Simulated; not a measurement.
# YPO4 (I4_1/amd): the host for defect calculations

Aim: the runs on the perfect crystal YPO4 (I4_1/amd) that a defect calculation needs first.

Main program and level: unnamed code; plane-wave PAW DFT, LDA; single point of the host's primitive cell on a dense mesh, in the first sound run; inputs show where later runs differ.

**1. The starting structure**

The structure is tetragonal, space group I4_1/amd (No. 141). The conventional cell has a = 6.812 Å, b = 6.812 Å, c = 5.961 Å, α = 90.00°, β = 90.00°, γ = 90.00°. Y has 8 O at 2.27 to 2.35 Å nearest. P has 4 O at 1.54 Å nearest. Nearest to O lie 1 P at 1.54 Å and 2 Y at 2.27 to 2.35 Å. Farther neighbours and most contacts between anions are not listed.

**2. Primitive cell on a dense mesh**

A dense mesh gives the host's converged energy, against which the supercell's sampling is tested.

Input file dense/input.yaml:

```yaml
crystal:
  lattice:
    - [-3.4060016111, 3.4060016111, 2.9806601065]
    - [3.4060016111, -3.4060016111, 2.9806601065]
    - [3.4060016111, 3.4060016111, -2.9806601065]
  atoms:
    - { symbol: "Y", position: [0.0, 0.0, 0.0] }
    - { symbol: "Y", position: [0.75, 0.25, 0.5] }
    - { symbol: P, position: [0.25, 0.75, 0.5] }
    - { symbol: P, position: [0.5, 0.5, 0.0] }
    - { symbol: O, position: [0.1626924576, 0.3389202657, 0.8237721919] }
    - { symbol: O, position: [0.0889202657, 0.7651480738, 0.6762278081] }
    - { symbol: O, position: [0.0889202657, 0.4126924576, 0.3237721919] }
    - { symbol: O, position: [0.5151480738, 0.3389202657, 0.1762278081] }
    - { symbol: O, position: [0.6610797343, 0.4848519262, 0.8237721919] }
    - { symbol: O, position: [0.5873075424, 0.9110797343, 0.6762278081] }
    - { symbol: O, position: [0.2348519262, 0.9110797343, 0.3237721919] }
    - { symbol: O, position: [0.6610797343, 0.8373075424, 0.1762278081] }
basis:
  ecutwfc: 420
  xc_grid: 2
hamiltonian:
  xc: lda
kpoints:
  mp_grid: { grid: [6, 6, 6] }
scf:
  occupations: { method: fermi_dirac, width: 0.01 }
  max_iter: 80
```

Started as:

```bash
$ dft run input.yaml --threads 4 --pin off --max-ram 7536MiB --backend cpu --events-out ev --progress --plain --runs-dir out
```

Numbers of over 12 decimals in the logs are rounded to 6 here.

The program printed:

```text
Engine: dft, x86_64-unknown-linux-gnu
Pseudopotentials: kind: paw
Pseudopotential: Y, paw, valence charge 11, recommended cutoff 420 eV (normal), Y.paw
Pseudopotential: P, paw, valence charge 5, recommended cutoff 420 eV (normal), P.paw
Pseudopotential: O, paw, valence charge 6, recommended cutoff 420 eV (normal), O.paw
Functional definition: SPW92
  exchange = slater_x
  correlation = pw_c
Crystal: 12 atoms, lattice volume = 138.313 Å³
Basis set: ecut = 420 eV, 2725 PW (Γ), exchange–correlation on 80×80×80 points (8 copies of the dense FFT grid, shifted against one another)
Bands: 52, of which v1, the nominal top of the filled ones, is band 40 counted from 1 (39 counted from 0)
Symmetry: 16 space group operations
Space group: I41/amd (ITA 141), of the structure as read, at distance tolerance 5.2e-5 Å
k-points: 30 of 216
Non-local potential: Y, projectors of the file, l = 0: 3, l = 1: 2, l = 2: 2, l = 3: 1
Non-local potential: P, projectors of the file, l = 0: 2, l = 1: 2, l = 2: 2
Non-local potential: O, projectors of the file, l = 0: 2, l = 1: 2, l = 2: 1
PAW form: soft (Blöchl's): semilocal exchange-correlation on the pseudo side does not see the compensation charge
PAW frozen core: Y, regenerated for the run's functional, and the local potential with it (the file was generated under x = pbe(κ = 0.804, μ = 0.219515), c = pbe(β = 0.066725))
PAW frozen core: P, regenerated for the run's functional, and the local potential with it (the file was generated under x = pbe(κ = 0.804, μ = 0.219515), c = pbe(β = 0.066725))
PAW frozen core: O, regenerated for the run's functional, and the local potential with it (the file was generated under x = pbe(κ = 0.804, μ = 0.219515), c = pbe(β = 0.066725))
PAW one-centre angular grid: Y, 590 points (default); XC on 64 Gauss nodes
PAW one-centre angular grid: P, 110 points (default); XC on 64 Gauss nodes
PAW one-centre angular grid: O, 110 points (default); XC on 64 Gauss nodes
Initial density: superposition of atomic densities (neutral atoms: chi_scale 0, normalization atom), corrected by the library's trained network
Initial wavefunctions: pseudopotential atomic-orbital guess
Functional: x = slater, c = lda
SCF iter   1: F=—  HF=-13402.895388 eV  |F-HF|=—  |Δ(HF+E_count)|=         —  Δρ=1.54e-2  dr2=2.78e-1  ethr=1.77e-3  ⟨swp⟩=8.3  Hψ=7604  notcnv=0  defer=23
preconditioner: auto → Resta (q_TF=auto, 2.490 Å⁻¹)  ε∞=3.7  [insulator: Δε(μ)=5.774 eV  Ē_g=16.713 eV  σ=0.010 eV  W_gap=1.00  n_scr=42 (ndim 8)  ℏωp=27.5 eV  f_vac=0.031  D(μ)=0.00/eV (n_scr^D=0)  ε∞_Penn≈3.7]
SCF iter   2: F=—  HF=-13402.819960 eV  |F-HF|=—  |Δ(HF+E_count)|=   7.54e-2  Δρ=4.09e-3  dr2=8.78e-3  ethr=3.48e-4  ⟨swp⟩=2.8  Hψ=2842  notcnv=0  defer=147
SCF iter   3: F=—  HF=-13402.818355 eV  |F-HF|=—  |Δ(HF+E_count)|=   1.61e-3  Δρ=2.06e-3  dr2=3.13e-3  ethr=1.10e-5  ⟨swp⟩=3.8  Hψ=2510  notcnv=0  defer=57
automatic band count: iteration 3 solves 49 bands in place of 52: the levels show a gap, and the empty bands left out lie too high to hold charge; the band table lists the bands solved (type scf.n_extra_bands for more)
SCF iter   4: F=—  HF=-13402.817595 eV  |F-HF|=—  |Δ(HF+E_count)|=   7.60e-4  Δρ=1.75e-4  dr2=4.08e-5  ethr=3.91e-6  ⟨swp⟩=2.2  Hψ=2158  notcnv=0  defer=57
SCF iter   5: F=—  HF=-13402.817603 eV  |F-HF|=—  |Δ(HF+E_count)|=   8.18e-6  Δρ=4.09e-5  dr2=3.22e-6  ethr=5.10e-8  ⟨swp⟩=2.9  Hψ=2853  notcnv=0  defer=57
SCF iter   6: F=-13402.817604 eV  HF=-13402.817604 eV  |F-HF|=7.97e-9  |Δ(HF+E_count)|=   1.31e-7  Δρ=9.64e-6  dr2=1.21e-7  ethr=1.73e-10  ⟨swp⟩=2.0  Hψ=4197  notcnv=0
SCF 1 converged in 6 iterations: F = -13402.817604 eV  dr2 = 1.21e-7
  greatest PAW one-centre occupation: 0.993 electrons in one spin orbital (limit 2), on the Y atom at site 1 (counted from 0), in its partial waves of l = 0
SCF converged after 6 iterations
Free energy (F): -13402.817604 eV
Harris-Foulkes:  -13402.817604 eV  (|F-HF|=7.97e-9)
Internal energy: -13402.817604 eV  (E = F + TS)
E sigma→0 (E₀):  -13402.817604 eV
Fermi energy:    9.821873 eV
--- Per-component energies (eV) ---
  E_band       = -283.326578
  E_kinetic    = 2190.000080
  E_local      = -4173.880820  (includes V_loc(G=0)·N_el)
  E_nonlocal   = 571.277698
  E_hartree    = 1419.418045
  E_xc         = -1056.780589
  E_vxc        = -1279.198202  (∫ρ·V_xc dr)
  E_paw        = -7711.154561  (= ΣΔE_a)
  E_vpaw       = -430.385966  (= ΣTr[D̂ρ^β])
  E_aug_tail   = 0.020617  (compensation charges beyond the density's cutoff)
  E_ewald      = -4643.387319
  E_core_change = 1.669246  (= ΣΔE_core)
  E_smearing   = -0.000000  (= −TS)
  E_closure    = -0.000000  (closes the sum)
  Σ components = -13402.817604   (vs F -13402.817604, Δ=0.00e0)
```

Wall time 1.9 s (4 threads of Intel Xeon Platinum 8488C (Sapphire Rapids), shared host); peak memory 0.68 GiB; 6.9 s of CPU time.

**3. Self-consistent run**

This step: plane-wave PAW DFT, LDA; single point of the defect-free supercell, a test of its k-points.

System of this step: YPO4 (I4_1/amd). Symmetry: I4_1/amd, No. 141, tetragonal system. The conventional cell has a = 6.812 Å, b = 6.812 Å, c = 5.961 Å, α = 90.00°, β = 90.00°, γ = 90.00°. Nearest to Y lie 8 O at 2.27 to 2.35 Å. Nearest to P lie 4 O at 1.54 Å. Nearest to O lie 1 P at 1.54 Å and 2 Y at 2.27 to 2.35 Å. Farther neighbours and most contacts between anions are not listed.

Input file pristine.sampling/input.yaml:

```yaml
crystal:
  lattice:
    - [6.8120032221, 0.0, 0.0]
    - [0.0, 6.8120032221, 0.0]
    - [0.0, 0.0, 5.961320213]
  atoms:
    - { symbol: "Y", position: [0.0, 0.0, 0.0] }
    - { symbol: "Y", position: [0.5, 0.5, 0.5] }
    - { symbol: "Y", position: [0.0, 0.5, 0.25] }
    - { symbol: "Y", position: [0.5, 0.0, 0.75] }
    - { symbol: P, position: [0.0, 0.5, 0.75] }
    - { symbol: P, position: [0.5, 0.0, 0.25] }
    - { symbol: P, position: [0.0, 0.0, 0.5] }
    - { symbol: P, position: [0.5, 0.5, 0.0] }
    - { symbol: O, position: [0.0, 0.8237721919, 0.3389202657] }
    - { symbol: O, position: [0.5, 0.3237721919, 0.8389202657] }
    - { symbol: O, position: [0.1762278081, 0.5, 0.5889202657] }
    - { symbol: O, position: [0.6762278081, 0.0, 0.0889202657] }
    - { symbol: O, position: [0.3237721919, 0.0, 0.0889202657] }
    - { symbol: O, position: [0.8237721919, 0.5, 0.5889202657] }
    - { symbol: O, position: [0.0, 0.1762278081, 0.3389202657] }
    - { symbol: O, position: [0.5, 0.6762278081, 0.8389202657] }
    - { symbol: O, position: [0.3237721919, 0.5, 0.1610797343] }
    - { symbol: O, position: [0.8237721919, 0.0, 0.6610797343] }
    - { symbol: O, position: [0.0, 0.6762278081, 0.9110797343] }
    - { symbol: O, position: [0.5, 0.1762278081, 0.4110797343] }
    - { symbol: O, position: [0.0, 0.3237721919, 0.9110797343] }
    - { symbol: O, position: [0.5, 0.8237721919, 0.4110797343] }
    - { symbol: O, position: [0.1762278081, 0.0, 0.6610797343] }
    - { symbol: O, position: [0.6762278081, 0.5, 0.1610797343] }
basis:
  ecutwfc: 420
  xc_grid: 2
hamiltonian:
  xc: lda
kpoints:
  mp_grid: { grid: [1, 1, 1] }
scf:
  occupations: { method: fermi_dirac, width: 0.01 }
  max_iter: 80
```

The program printed:

```text
[...]
Crystal: 24 atoms, lattice volume = 276.625 Å³
Basis set: ecut = 420 eV, 5375 PW (Γ), exchange–correlation on 96×96×80 points (8 copies of the dense FFT grid, shifted against one another)
Bands: 104, of which v1, the nominal top of the filled ones, is band 80 counted from 1 (79 counted from 0)
Symmetry: 32 space group operations
[...]
k-points: 1
[...]
SCF iter   1: F=—  HF=-26803.856778 eV  |F-HF|=—  |Δ(HF+E_count)|=         —  Δρ=1.32e-2  dr2=3.62e-1  ethr=1.77e-3  ⟨swp⟩=9.0  Hψ=480  notcnv=0  defer=7
[...]
SCF iter   7: F=-26803.753849 eV  HF=-26803.753849 eV  |F-HF|=4.28e-9  |Δ(HF+E_count)|=   1.33e-8  Δρ=2.20e-6  dr2=1.12e-8  ethr=1.73e-10  ⟨swp⟩=3.0  Hψ=202  notcnv=0
SCF 1 converged in 7 iterations: F = -26803.753849 eV  dr2 = 1.12e-8
[...]
SCF converged after 7 iterations
Free energy (F): -26803.753849 eV
[...]
Internal energy: -26803.753849 eV  (E = F + TS)
E sigma→0 (E₀):  -26803.753849 eV
Fermi energy:    9.990427 eV
[...]
```

It took 0.56 s on 4 threads; peak memory 0.48 GiB; 1.6 s of CPU time.

Numbers from this step:

```
energy over dense mesh : 0.07839 eV/atom
```

**4. Defect free supercell relaxed from its symmetric sites**

This cell, the one that will hold the defects, is built from the relaxed host. Its coarser k-points can move the atoms a little, so it is relaxed from the symmetric sites, as the reference for the test of stability.

This step: plane-wave PAW DFT, LDA; relaxation of the defect-free supercell from its symmetric sites.

pristine.symmetric/input.yaml, as its differences from pristine.sampling/input.yaml of step 3:

```diff
@@ -40 +40,12 @@
   max_iter: 80
+output:
+  forces: true
+relax:
+  f_tol: 0.01
+  max_steps: 60
+  escape_saddle: false
+checkpoint:
+  write: "../pristine.symmetric.run"
+  compress: false
+  write_wavefunctions: false
+  write_every: 100000
```

The program printed:

```text
[... repeated set-up lines and file paths are left out, and long positions are rounded to six places ...]
[...]
Crystal: 24 atoms, lattice volume = 276.625 Å³
Basis set: ecut = 420 eV, 5375 PW (Γ), exchange–correlation on 96×96×80 points (8 copies of the dense FFT grid, shifted against one another)
Bands: 104, of which v1, the nominal top of the filled ones, is band 80 counted from 1 (79 counted from 0)
Symmetry: 32 space group operations
[...]
k-points: 1
[...]
SCF iter   1: F=—  HF=-26803.856781 eV  |F-HF|=—  |Δ(HF+E_count)|=         —  Δρ=1.32e-2  dr2=3.62e-1  ethr=1.77e-3  ⟨swp⟩=9.0  Hψ=480  notcnv=0  defer=7
[...]
SCF iter   6: F=-26803.753849 eV  HF=-26803.753849 eV  |F-HF|=5.99e-8  |Δ(HF+E_count)|=   8.17e-7  Δρ=9.40e-6  dr2=3.20e-7  ethr=1.56e-9  ⟨swp⟩=4.0  Hψ=316  notcnv=0
SCF 1 converged in 6 iterations: F = -26803.753849 eV  dr2 = 3.20e-7
[...]
relax step   1: F+E_penalty+E_count = -26803.75384864 eV  Δ(F+E_penalty+E_count) = +0.000e0 eV  max|allowed force component| = 5.260e-1 eV/Å  Δτ_max = 0.0000 Å  (6 SCF iters, dr2 threshold 2.50e-6 eV, accepted)
[... the SCF cycles and remarks between the steps are left out from here to the last step ...]
relax step   2: F+E_penalty+E_count = -26803.83229849 eV  Δ(F+E_penalty+E_count) = -7.845e-2 eV  max|allowed force component| = 3.391e-1 eV/Å  Δτ_max = 0.0116 Å  (4 SCF iters, dr2 threshold 1.73e-5 eV, accepted)
relax step   3: F+E_penalty+E_count = -26803.89685945 eV  Δ(F+E_penalty+E_count) = -6.456e-2 eV  max|allowed force component| = 3.433e-2 eV/Å  Δτ_max = 0.0237 Å  (5 SCF iters, dr2 threshold 7.19e-6 eV, accepted)
relax step   4: F+E_penalty+E_count = -26803.89707805 eV  Δ(F+E_penalty+E_count) = -2.186e-4 eV  max|allowed force component| = 2.513e-2 eV/Å  Δτ_max = 0.0014 Å  (5 SCF iters, accepted)
SCF iter   1: F=—  HF=-26803.897199 eV  |F-HF|=—  |Δ(HF+E_count)|=         —  Δρ=1.46e-4  dr2=6.09e-5  ethr=3.16e-7  ⟨swp⟩=3.0  Hψ=202  notcnv=0  defer=20
[...]
SCF iter   4: F=-26803.897191 eV  HF=-26803.897191 eV  |F-HF|=1.43e-8  |Δ(HF+E_count)|=   9.41e-8  Δρ=4.92e-6  dr2=3.58e-8  ethr=6.25e-11  ⟨swp⟩=4.0  Hψ=335  notcnv=0
SCF 5 converged in 4 iterations: F = -26803.897191 eV  dr2 = 3.58e-8
relax step   5: F+E_penalty+E_count = -26803.89719082 eV  Δ(F+E_penalty+E_count) = -1.128e-4 eV  max|allowed force component| = 2.249e-4 eV/Å  Δτ_max = 0.0005 Å  (4 SCF iters, accepted)
SCF converged after 4 iterations
Free energy (F): -26803.897191 eV
[...]
Internal energy: -26803.897191 eV  (E = F + TS)
E sigma→0 (E₀):  -26803.897191 eV
Fermi energy:    9.992917 eV
[...]
--- Forces (eV/Å), atoms counted from 1 ---
  atom   1  Y      0.00000000     0.00000000    -0.00000000
  atom   2  Y      0.00000000     0.00000000    -0.00000000
  atom   3  Y      0.00000000     0.00000000    -0.00000000
  atom   4  Y      0.00000000     0.00000000    -0.00000000
  atom   5  P     -0.00000000    -0.00000000     0.00000000
  atom   6  P      0.00000000     0.00000000    -0.00000000
  atom   7  P     -0.00000000    -0.00000000    -0.00000000
  atom   8  P      0.00000000     0.00000000     0.00000000
  atom   9  O     -0.00000000     0.00022487    -0.00003163
  atom  10  O     -0.00000000     0.00022487    -0.00003163
  atom  11  O     -0.00022487    -0.00000000    -0.00003163
  atom  12  O     -0.00022487     0.00000000    -0.00003163
  atom  13  O      0.00022487    -0.00000000    -0.00003163
  atom  14  O      0.00022487    -0.00000000    -0.00003163
  atom  15  O     -0.00000000    -0.00022487    -0.00003163
  atom  16  O     -0.00000000    -0.00022487    -0.00003163
  atom  17  O      0.00022487    -0.00000000     0.00003163
  atom  18  O      0.00022487    -0.00000000     0.00003163
  atom  19  O     -0.00000000    -0.00022487     0.00003163
  atom  20  O     -0.00000000    -0.00022487     0.00003163
  atom  21  O     -0.00000000     0.00022487     0.00003163
  atom  22  O     -0.00000000     0.00022487     0.00003163
  atom  23  O     -0.00022487     0.00000000     0.00003163
  atom  24  O     -0.00022487    -0.00000000     0.00003163
  max |Σ_I F_I| component: 2.17e-19 eV/Å
--- Relaxed structure (5 steps of the walk, 5 accepted, 0 SCFs on fresh bases) ---
  F+E_penalty+E_count = -26803.89719082 eV   max|allowed force component| = 2.249e-4 eV/Å
  atoms:
    - { symbol: Y, position: [0, 0, -2.0347022758868836e-19] }
    - { symbol: Y, position: [0.500000, 0.500000, 0.500000] }
    - { symbol: Y, position: [0, 0.500000, 0.250000] }
    - { symbol: Y, position: [0.500000, 0, 0.750000] }
    - { symbol: P, position: [0, 0.500000, 0.750000] }
    - { symbol: P, position: [0.500000, 0, 0.250000] }
    - { symbol: P, position: [0, 0, 0.500000] }
    - { symbol: P, position: [0.500000, 0.500000, -2.034702275886883e-19] }
    - { symbol: O, position: [0, 0.821234, 0.344292] }
    - { symbol: O, position: [0.500000, 0.321234, 0.844292] }
    - { symbol: O, position: [0.178766, 0.500000, 0.594292] }
    - { symbol: O, position: [0.678766, 0, 0.094292] }
    - { symbol: O, position: [0.321234, 0, 0.094292] }
    - { symbol: O, position: [0.821234, 0.500000, 0.594292] }
    - { symbol: O, position: [0, 0.178766, 0.344292] }
    - { symbol: O, position: [0.500000, 0.678766, 0.844292] }
    - { symbol: O, position: [0.321234, 0.500000, 0.155708] }
    - { symbol: O, position: [0.821234, 0, 0.655708] }
    - { symbol: O, position: [0, 0.678766, 0.905708] }
    - { symbol: O, position: [0.500000, 0.178766, 0.405708] }
    - { symbol: O, position: [0, 0.321234, 0.905708] }
    - { symbol: O, position: [0.500000, 0.821234, 0.405708] }
    - { symbol: O, position: [0.178766, 0, 0.655708] }
    - { symbol: O, position: [0.678766, 0.500000, 0.155708] }
```

Wall time 2.2 s (4 threads); peak memory 0.54 GiB; 6.4 s of CPU time.

Step by step:

| step | energy less that of the first step (eV) | largest force component (eV/Å) |
| --- | --- | --- |
| 1 | 0.0000 | 0.5260 |
| 2 | -0.0784 | 0.3391 |
| 3 | -0.1430 | 0.0343 |
| 4 | -0.1432 | 0.0251 |
| 5 | -0.1433 | 0.0002 |

The run keeps the 32 symmetry operations that it works with, so distortions that break them were not tested.

The atoms that moved most (Å):

| atom | dx | dy | dz | length |
| --- | --- | --- | --- | --- |
| O21 | 0.000 | -0.017 | -0.032 | 0.036 |
| O19 | 0.000 | 0.017 | -0.032 | 0.036 |
| O18 | -0.017 | 0.000 | -0.032 | 0.036 |
| O22 | 0.000 | -0.017 | -0.032 | 0.036 |
| O14 | -0.017 | 0.000 | 0.032 | 0.036 |
| O9 | 0.000 | -0.017 | 0.032 | 0.036 |
| O17 | -0.017 | 0.000 | -0.032 | 0.036 |
| O24 | 0.017 | 0.000 | -0.032 | 0.036 |

The relaxed structure:

```xyz
24
Lattice="6.8120 0.0000 0.0000 0.0000 6.8120 0.0000 0.0000 0.0000 5.9613" Properties=species:S:1:pos:R:3 pbc="T T T"
Y     0.0000    0.0000    0.0000
Y     3.4060    3.4060    2.9807
Y     0.0000    3.4060    1.4903
Y     3.4060    0.0000    4.4710
P     0.0000    3.4060    4.4710
P     3.4060    0.0000    1.4903
P     0.0000    0.0000    2.9807
P     3.4060    3.4060    0.0000
O     0.0000    5.5942    2.0524
O     3.4060    2.1882    5.0331
O     1.2178    3.4060    3.5428
O     4.6238    0.0000    0.5621
O     2.1882    0.0000    0.5621
O     5.5942    3.4060    3.5428
O     0.0000    1.2178    2.0524
O     3.4060    4.6238    5.0331
O     2.1882    3.4060    0.9282
O     5.5942    0.0000    3.9089
O     0.0000    4.6238    5.3992
O     3.4060    1.2178    2.4186
O     0.0000    2.1882    5.3992
O     3.4060    5.5942    2.4186
O     1.2178    0.0000    3.9089
O     4.6238    3.4060    0.9282
```

The relaxation ends 6.0 meV an atom lower, with a largest force component of 2.2e-4 eV/Å.

[end of part 1 of 2]

[Logs are printed without paths, hosts, clocks, repeated set-up lines and the standing remarks that a program may print on its own settings, such as how far it seeks lower states.]

[Hosts, paths, dates, database ids (printed as entryN), source tags and the programs' standing remarks are cut or masked in the printed files.]

[Runs of the host that timed out are not shown.]

[For some hosts the program warned that the k-mesh of the response run may be too coarse for force constants and the static dielectric constant; such warnings are not always shown.]
